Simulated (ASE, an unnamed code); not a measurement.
# Settings and their price: ThSiO4 (I4_1/amd) (48 atoms)

The cell holds 48 atoms: 8 Th, 8 Si and 32 O. Its edges and angles: a = 7.148 Å, b = 7.148 Å, c = 12.618 Å, α = 90.0°, β = 90.0°, γ = 90.0°. It derives from ThSiO4 (I4_1/amd), repeated 1×1×2. ThSiO4, space group I4_1/amd, structure from the Crystallography Open Database, 1 x 1 x 2 conventional cells; every coordinate displaced by a Gaussian of 0.02 Å.

Geometry: as built.

Reference run: Kohn-Sham DFT, PBE, PAW (set soft_2), plane waves (unnamed code), cutoff 420 eV, k-mesh 2×2×1, gaussian smearing of 0.025 eV.

```
r.m.s. force component                           : 3.747 eV/Å
pressure                                         : 18.77 GPa
gap (highest filled to lowest empty level) : 3.849 eV
SCF cycles                                       : 8
time                                             : 20 s on 4 threads of Arm Neoverse V2, shared host
```

Q: Estimate how much each variant changes the results, and its time and memory.
- cutoff 200 eV
- Γ point alone
- cutoff 300 eV
- accuracy high
- k-mesh 3×3×2
- support functions low

Each row is set against the plane-wave reference (Kohn-Sham DFT, PBE, PAW (set soft_2), plane waves; r.m.s. force component 3.75 eV/Å). Energies are set beside the reference only for runs with its functional, potentials and electron count. The program adds a Pulay correction for the finite basis to its stress, so pressure follows the cutoff otherwise than in a code without one. Times are for 4 threads of Arm Neoverse V2, shared host. The reference's time includes the DOS and grids, which some other runs skip.

```csv
run,"Δ force, r.m.s. (meV/Å)",share of r.m.s. force (%),Δ energy (meV/atom),Δ pressure (GPa),Δ gap (eV),cycles,time,host memory (GiB)
reference,-,-,-,-,-,8,20 s,2.7
cutoff 200 eV,359,9.59,4633,-9.96,0.947,11,8.1 s,1.1
Γ point alone,174,4.63,38.8,-0.0858,-0.0553,8,3.8 s,0.75
cutoff 300 eV,24.4,0.650,313,0.627,0.0438,8,11 s,1.8
accuracy high,0.036,0.001,0,-1.0e-4,0,11,21 s,2.7
k-mesh 3×3×2,2.12,0.0565,-0.505,0.004,-0.0092,8,77 s,3.0
support functions low,1.38,0.0368,-5.17,0.0165,3.0e-4,11,2.2 min,2.2
```

Among numerical settings the force difference runs from 0.036 meV/Å (accuracy high) to 359 meV/Å (cutoff 200 eV). At 48 atoms the run with support functions low takes roughly 6.5 times the time of plane waves (whose run also made extra analyses, so the like-for-like ratio is larger), in 11 SCF cycles against 8. Differences between support functions and plane waves include what basis error the plane-wave run still has. 

[Logs are printed without paths, hosts, clocks, repeated set-up lines and the standing remarks that a program may print on its own settings, such as how far it seeks lower states.]

[Hosts, paths, dates, database ids (printed as entryN), source tags and the programs' standing remarks are cut or masked in the printed files.]
